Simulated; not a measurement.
# V_Mg-H2 in MgS (F-43m), charge +1

Wanted: the geometry of V_Mg-H2 at charge +1 in MgS (F-43m), and the states that it brings. We take a cell of 72 host atoms with 1 Mg taken out and 2 H put in.

Calculated with an electronic-structure code; plane-wave PAW DFT, PBEsol; relaxation and single points of a defect supercell at fixed charge in a uniform background.

Report form: the programs' logs are mostly left out.

### 1. Set-up

The cell holds 73 atoms: 35 Mg, 36 S and 2 H. Its edges and angles: a = 11.989 Å, b = 11.989 Å, c = 15.985 Å, α = 60.0°, β = 60.0°, γ = 60.0°. It derives from MgS (space group F-43m). Nearest the centre at fractional (0.333, 0.667, 0.500): H73 at 0.95 Å, H72 at 0.95 Å, S22 at 2.45 Å, S44 at 2.45 Å, S45 at 2.45 Å, S38 at 2.45 Å, Mg5 at 4.00 Å, Mg29 at 4.00 Å. The cell carries charge +1.

The host's dielectric constants go in as inputs: 4.14 for the electrons alone, 6.69 with the ions, computed on the host (DFPT, PBEsol).

The cell's shortest repeat is 12.0 Å.

The run is spin-polarised, with the moment locked to 1 μB.

### 2. Relaxing the atoms, PBEsol

Random displacements of about 0.03 Å break the site symmetry at the start, so that the relaxation can reach a distorted minimum if there is one. Forces are taken at one point at (¼, ¼, ¼). The cell holds 1 electron fewer than the neutral one, with a uniform background that keeps it neutral on the whole. The electron count is odd, so at least one spin is unpaired; this run locks the moment at 1 μB.

File qp1_M1.relax/input.yaml:

```yaml
crystal:
  lattice:
    - [0.0, 8.4772986, 8.4772986]
    - [8.4772986, 0.0, 8.4772986]
    - [11.3030648, 11.3030648, 0.0]
  atoms:
    - { symbol: Mg, position: [0.0, 0.0, 0.0] }
    - { symbol: S, position: [0.08333333, 0.08333333, 0.0625] }
    - { symbol: Mg, position: [0.0, 0.0, 0.25] }
    - { symbol: S, position: [0.08333333, 0.08333333, 0.3125] }
    - { symbol: Mg, position: [0.0, 0.0, 0.5] }
    - { symbol: S, position: [0.08333333, 0.08333333, 0.5625] }
    - { symbol: Mg, position: [0.0, 0.0, 0.75] }
    - { symbol: S, position: [0.08333333, 0.08333333, 0.8125] }
    - { symbol: Mg, position: [0.0, 0.33333333, 0.0] }
    - { symbol: S, position: [0.08333333, 0.41666667, 0.0625] }
    - { symbol: Mg, position: [0.0, 0.33333333, 0.25] }
    - { symbol: S, position: [0.08333333, 0.41666667, 0.3125] }
    - { symbol: Mg, position: [0.0, 0.33333333, 0.5] }
    - { symbol: S, position: [0.08333333, 0.41666667, 0.5625] }
    - { symbol: Mg, position: [0.0, 0.33333333, 0.75] }
    - { symbol: S, position: [0.08333333, 0.41666667, 0.8125] }
    - { symbol: Mg, position: [0.0, 0.66666667, 0.0] }
    - { symbol: S, position: [0.08333333, 0.75, 0.0625] }
    - { symbol: Mg, position: [0.0, 0.66666667, 0.25] }
    - { symbol: S, position: [0.08333333, 0.75, 0.3125] }
    - { symbol: Mg, position: [0.0, 0.66666667, 0.5] }
    - { symbol: S, position: [0.08333333, 0.75, 0.5625] }
    - { symbol: Mg, position: [0.0, 0.66666667, 0.75] }
    - { symbol: S, position: [0.08333333, 0.75, 0.8125] }
    - { symbol: Mg, position: [0.33333333, 0.0, 0.0] }
    - { symbol: S, position: [0.41666667, 0.08333333, 0.0625] }
    - { symbol: Mg, position: [0.33333333, 0.0, 0.25] }
    - { symbol: S, position: [0.41666667, 0.08333333, 0.3125] }
    - { symbol: Mg, position: [0.33333333, 0.0, 0.5] }
    - { symbol: S, position: [0.41666667, 0.08333333, 0.5625] }
    - { symbol: Mg, position: [0.33333333, 0.0, 0.75] }
    - { symbol: S, position: [0.41666667, 0.08333333, 0.8125] }
    - { symbol: Mg, position: [0.33333333, 0.33333333, 0.0] }
    - { symbol: S, position: [0.41666667, 0.41666667, 0.0625] }
    - { symbol: Mg, position: [0.33333333, 0.33333333, 0.25] }
    - { symbol: S, position: [0.41666667, 0.41666667, 0.3125] }
    - { symbol: Mg, position: [0.33333333, 0.33333333, 0.5] }
    - { symbol: S, position: [0.41666667, 0.41666667, 0.5625] }
    - { symbol: Mg, position: [0.33333333, 0.33333333, 0.75] }
    - { symbol: S, position: [0.41666667, 0.41666667, 0.8125] }
    - { symbol: Mg, position: [0.33333333, 0.66666667, 0.0] }
    - { symbol: S, position: [0.41666667, 0.75, 0.0625] }
    - { symbol: Mg, position: [0.33333333, 0.66666667, 0.25] }
    - { symbol: S, position: [0.41666667, 0.75, 0.3125] }
    - { symbol: S, position: [0.41666667, 0.75, 0.5625] }
    - { symbol: Mg, position: [0.33333333, 0.66666667, 0.75] }
    - { symbol: S, position: [0.41666667, 0.75, 0.8125] }
    - { symbol: Mg, position: [0.66666667, 0.0, 0.0] }
    - { symbol: S, position: [0.75, 0.08333333, 0.0625] }
    - { symbol: Mg, position: [0.66666667, 0.0, 0.25] }
    - { symbol: S, position: [0.75, 0.08333333, 0.3125] }
    - { symbol: Mg, position: [0.66666667, 0.0, 0.5] }
    - { symbol: S, position: [0.75, 0.08333333, 0.5625] }
    - { symbol: Mg, position: [0.66666667, 0.0, 0.75] }
    - { symbol: S, position: [0.75, 0.08333333, 0.8125] }
    - { symbol: Mg, position: [0.66666667, 0.33333333, 0.0] }
    - { symbol: S, position: [0.75, 0.41666667, 0.0625] }
    - { symbol: Mg, position: [0.66666667, 0.33333333, 0.25] }
    - { symbol: S, position: [0.75, 0.41666667, 0.3125] }
    - { symbol: Mg, position: [0.66666667, 0.33333333, 0.5] }
    - { symbol: S, position: [0.75, 0.41666667, 0.5625] }
    - { symbol: Mg, position: [0.66666667, 0.33333333, 0.75] }
    - { symbol: S, position: [0.75, 0.41666667, 0.8125] }
    - { symbol: Mg, position: [0.66666667, 0.66666667, 0.0] }
    - { symbol: S, position: [0.75, 0.75, 0.0625] }
    - { symbol: Mg, position: [0.66666667, 0.66666667, 0.25] }
    - { symbol: S, position: [0.75, 0.75, 0.3125] }
    - { symbol: Mg, position: [0.66666667, 0.66666667, 0.5] }
    - { symbol: S, position: [0.75, 0.75, 0.5625] }
    - { symbol: Mg, position: [0.66666667, 0.66666667, 0.75] }
    - { symbol: S, position: [0.75, 0.75, 0.8125] }
    - { symbol: H, position: [0.365588, 0.569904, 0.524191] }
    - { symbol: H, position: [0.236571, 0.698921, 0.524191] }
  host:
    repeats: [3, 3, 4]
    atoms:
      - { symbol: Mg, position: [0.0, 0.0, 0.0] }
      - { symbol: S, position: [0.25, 0.25, 0.25] }
total_charge: 1
basis:
  ecutwfc: 420
  xc_grid: 2
hamiltonian:
  xc: pbesol
kpoints:
  mp_grid: { grid: [1, 1, 1], shift: [0.25, 0.25, 0.25] }
magnetization:
  spin_polarized: true
  initial_magnetization: 1
  spin_locking: { lock_magnetization: hard }
scf:
  occupations: { method: fixed }
  max_iter: 100
output:
  forces: true
  charged_corrections:
    epsilon: 4.14
    static_epsilon: 6.69
    defect_position: [0.333333, 0.666667, 0.5]
relax:
  f_tol: 0.02
  max_steps: 80
  random_displacement: { amplitude: 0.03, seed: 7029 }
checkpoint:
  write: "../qp1_M1.relax.run"
  compress: false
  write_wavefunctions: true
  write_every: 100000
```

On the command line:

```console
$ dft run input.yaml --threads 4 --pin off --max-ram 6594MiB --backend cpu --events-out ev --progress --plain --runs-dir out
```

Elapsed: 4.5 min, on 4 threads of Arm Neoverse V2, shared host; peak memory 5.6 GiB; 18 min of CPU time.

Relaxation path:

```
step  energy less that of the first step (eV)  largest force component (eV/Å)
   1                                   0.0000                          1.5401
   2                                  -0.6951                          0.7768
   3                                  -0.9160                          0.3387
   4                                  -0.9348                          0.0564
   5                                  -0.9458                          0.0321
   6                                  -0.9478                          0.0180
```

The atoms that moved most (Å, from the sites as typed, ahead of the random displacement):

```
atom      dx      dy      dz  length
 H72  -0.231   0.331  -0.103   0.417
 H73   0.328  -0.230  -0.108   0.415
 S45  -0.180  -0.180  -0.123   0.282
 S38  -0.146   0.150  -0.126   0.244
 S22   0.149  -0.146  -0.126   0.244
Mg60  -0.079   0.087   0.085   0.145
Mg21  -0.070  -0.103  -0.073   0.144
 Mg5   0.085  -0.077   0.087   0.144
```

The largest force component ends at 0.0180 eV/Å, within the tolerance of 0.02 eV/Å. The energy fell by 0.95 eV, counted from the randomly displaced start.

Neighbours of the ideal centre at the end:

```
atom  distance (Å)
 H73         1.341
 H72         1.341
 S45         2.168
 S44         2.454
 S38         2.691
 S22         2.691
Mg46         3.880
Mg68         3.907
Mg29         3.908
Mg43         3.938
```

Neighbours of the added atoms: H72: S38 1.37, H73 2.34, S45 2.82 Å; H73: S22 1.37, H72 2.34, S45 2.82 Å.

### 3. Single point

This run also reports how far each state near the gap is spread, and the spin density at the nuclei.

File qp1_M1.point/input.yaml:

```yaml
crystal:
  checkpoint: "../qp1_M1.relax.run"
  host: checkpoint
total_charge: 1
basis:
  ecutwfc: 420
  xc_grid: 2
hamiltonian:
  xc: pbesol
kpoints:
  mp_grid: { grid: [1, 1, 1], shift: [0.25, 0.25, 0.25] }
magnetization:
  spin_polarized: true
  initial_magnetization: 1
  spin_locking: { lock_magnetization: hard }
scf:
  occupations: { method: fixed }
  max_iter: 100
output:
  forces: true
  eigenvalues: true
  charged_corrections:
    epsilon: 4.14
    static_epsilon: 6.69
    defect_position: [0.333333, 0.666667, 0.5]
  eigenstates: { localisation: true }
  populations: true
  efg: {}
checkpoint:
  read: "../qp1_M1.relax.run"
  write: "../qp1_M1.point.run"
  compress: false
  write_wavefunctions: false
  write_every: 100000
```

Elapsed: 52 s, on 4 threads; peak memory 4.9 GiB; 3.4 min of CPU time.

States next to the filling edge at the first k-point, on the run's own zero (eigenstates.tsv). The participation number counts the atoms that a state is spread over, of 73; bands count from 0.

```
spin  band  energy (eV)  occupation  participation  largest share on  share
down   277        2.803        1.00           34.3               S49   0.05
down   278        2.819        1.00           32.7               S49   0.05
down   279        2.845        1.00           36.6               S45   0.08
down   280        2.898        1.00           34.3               S45   0.07
down   281        2.991        1.00           34.9               S49   0.06
down   282        3.011        1.00           34.5               S49   0.06
down   283        3.282        0.00            4.3               S44   0.41
down   284        6.672        0.00           72.0              Mg37   0.02
down   285        7.255        0.00           68.6              Mg11   0.02
down   286        7.383        0.00           64.7               Mg5   0.02
down   287        7.455        0.00           68.2              Mg39   0.02
  up   278        2.809        1.00           31.6               S34   0.07
  up   279        2.810        1.00           31.5               S45   0.09
  up   280        2.841        1.00           31.9               S44   0.08
  up   281        2.883        1.00           36.1               S45   0.05
  up   282        3.002        1.00           33.4               S49   0.06
  up   283        3.009        1.00           38.5               S49   0.05
  up   284        6.664        0.00           71.9              Mg29   0.02
  up   285        7.251        0.00           68.6              Mg11   0.02
  up   286        7.377        0.00           63.8               H72   0.03
  up   287        7.450        0.00           68.4              Mg39   0.02
  up   288        7.455        0.00           66.2              Mg13   0.03
```

Under PBEsol at one point at (¼, ¼, ¼), the highest filled state is spin down, spread over 35 of 73 atoms, and the lowest empty one, 0.27 eV above it, is spin down, spread over 4 of 73 atoms.

Löwdin populations of the atoms near the centre, and their excess over far atoms of the same element, which can also hold differences between inequivalent host sites (the log counts sites from 0):

```
atom  distance from the centre (Å)  electrons  excess
 H73                          1.34      0.848       -
 H72                          1.34      0.848       -
 S45                          2.17      7.067  -0.206
 S44                          2.45      6.968  -0.305
 S38                          2.69      6.735  -0.538
 S22                          2.69      6.735  -0.538
Mg46                          3.88      8.595   0.005
Mg68                          3.91      8.592   0.002
```

The largest moments in the atoms' spheres: S44 0.31, S45 0.18, S65 0.03, S26 0.03, S42 0.03, S47 0.02 μB.

Isotropic hyperfine couplings from the contact spin densities (Fermi contact term with core polarisation, no dipolar part), the largest:

```
atom  isotope  distance from the centre (Å)  contact spin density (e/Å³)  A (MHz)
 S44      33S                          2.45                        0.388     19.7
 S45      33S                          2.17                        0.379     19.3
Mg27     25Mg                          4.02                      -0.0485      2.0
Mg66     25Mg                          4.02                      -0.0485      2.0
 S42      33S                          6.13                       0.0224      1.1
Mg68     25Mg                          3.91                      -0.0254      1.0
Mg29     25Mg                          3.91                      -0.0254      1.0
 S65      33S                          6.16                       0.0191      1.0
 S26      33S                          6.16                       0.0191      1.0
Mg43     25Mg                          3.94                      -0.0218      0.9
```

### 4. One more run at this charge

The same structure is run with another model, to see what that does to the forces and levels; the change is named below.

File qp1_M1.try0/input.yaml:

```yaml
crystal:
  lattice:
    - [0.0, 8.4772986, 8.4772986]
    - [8.4772986, 0.0, 8.4772986]
    - [11.3030648, 11.3030648, 0.0]
  atoms:
    - { symbol: Mg, position: [0.00030003, 0.00141046, -0.00024186] }
    - { symbol: S, position: [0.08404013, 0.08435931, 0.06217523] }
[... 19 atom lines left out ...]
    - { symbol: S, position: [0.05840223, 0.75990673, 0.56830831] }
[... 4 atom lines left out ...]
    - { symbol: Mg, position: [0.33398469, 0.00526968, 0.25109926] }
[... 1 atom line left out ...]
    - { symbol: Mg, position: [0.33500728, -0.00733708, 0.49873913] }
[... 8 atom lines left out ...]
    - { symbol: S, position: [0.42657922, 0.3917709, 0.56831773] }
[... 4 atom lines left out ...]
    - { symbol: Mg, position: [0.3342352, 0.66755211, 0.25299366] }
    - { symbol: S, position: [0.42157293, 0.75484209, 0.31209093] }
    - { symbol: S, position: [0.40929, 0.74269052, 0.55211258] }
    - { symbol: Mg, position: [0.33258906, 0.66607992, 0.74322593] }
[... 19 atom lines left out ...]
    - { symbol: Mg, position: [0.67209154, 0.66733007, 0.25099261] }
[... 1 atom line left out ...]
    - { symbol: Mg, position: [0.65930115, 0.66827218, 0.49868465] }
[... 3 atom lines left out ...]
    - { symbol: H, position: [0.39255571, 0.53060978, 0.53322938] }
    - { symbol: H, position: [0.19722244, 0.72542282, 0.5333343] }
  host:
    repeats: [3, 3, 4]
    atoms:
      - { symbol: Mg, position: [0.0, 0.0, 0.0] }
      - { symbol: S, position: [0.25, 0.25, 0.25] }
total_charge: 1
basis:
  ecutwfc: "350 eV"
  xc_grid: 2
hamiltonian:
  xc: pbesol
  dispersion: d4
kpoints:
  mp_grid: { grid: [1, 1, 1], shift: [0.25, 0.25, 0.25] }
magnetization:
  spin_polarized: true
  initial_magnetization: 1
  spin_locking: { lock_magnetization: hard }
scf:
  occupations: { method: fixed }
  max_iter: 100
output:
  forces: true
  eigenvalues: true
  charged_corrections:
    epsilon: 4.14
    static_epsilon: 6.69
    defect_position: [0.333333, 0.666667, 0.5]
```

Run time: 65 s. Hardware: 4 threads; peak memory 4.2 GiB; 4.3 min of CPU time.

The run converged with other settings, drawn as a test and not checked for convergence; the results below rest on the first set.

What was changed: basis.ecutwfc = "350 eV" (was 420) and hamiltonian.dispersion = "d4".

From the caveats of place-levels on the PBEsol run of this state at one point at (¼, ¼, ¼), each cut to its opening words:

- charge +1 (1 μB): how wide its charge is, is not read beside other atoms or cores, and a band state would take no correction

### 5. Outcome

| Item | Value |
| --- | --- |
| charge | +1 |
| total moment | 1.00 μB, locked in the input |
| energy gained in the first finished relaxation of this state as set up | 0.95 eV, from the start as set up |
| largest displacement from the places given at the start | 0.42 Å |
| atoms nearest to the centre | H 1.34, H 1.34, S 2.17, S 2.45, S 2.69, S 2.69 Å |
| correction by place-levels, image charge and alignment (PBEsol) | 0.14 eV |
| highest filled state at the first k-point | spin down, spread over 35 of 73 atoms |
| lowest empty state at the first k-point | 0.27 eV above it, spin down, spread over 4 of 73 atoms |
| largest moment in an atom's sphere | 0.31 μB on S44 |
| largest contact hyperfine coupling | 19.7 MHz (33S, S44) |

What this shows: At charge +1 the cell relaxes by 0.95 eV from its start (a figure that depends in part on that start) in its first finished relaxation; after the last one (PBEsol) atoms stand up to 0.42 Å from the places given at the start; at the first k-point the highest filled state is spread over 35 of 73 atoms and the lowest empty one lies 0.27 eV above it. place-levels (PBEsol) holds charge +1 at 1 μB, and puts (+1/0) at 0.15 eV above the valence top, with a gap of 3.32 eV. The energy fell by 0.948 eV from the randomly displaced start; against the sites as typed, H72 ends farthest off, by 0.42 Å. What this leaves open: one k-point off the zone centre stands for the whole zone; PBEsol makes the gap too small and tends to spread out bound carriers.

[Logs are printed without paths, hosts, clocks, repeated set-up lines and the standing remarks that a program may print on its own settings, such as how far it seeks lower states.]

[Hosts, paths, dates, database ids (printed as entryN), source tags and the programs' standing remarks are cut or masked in the printed files.]

[A defect's name tells the site on which it was built; relaxed atoms can leave that site.]

[For some hosts the program warned that the k-mesh of the response run may be too coarse for force constants and the static dielectric constant; such warnings are not shown here.]
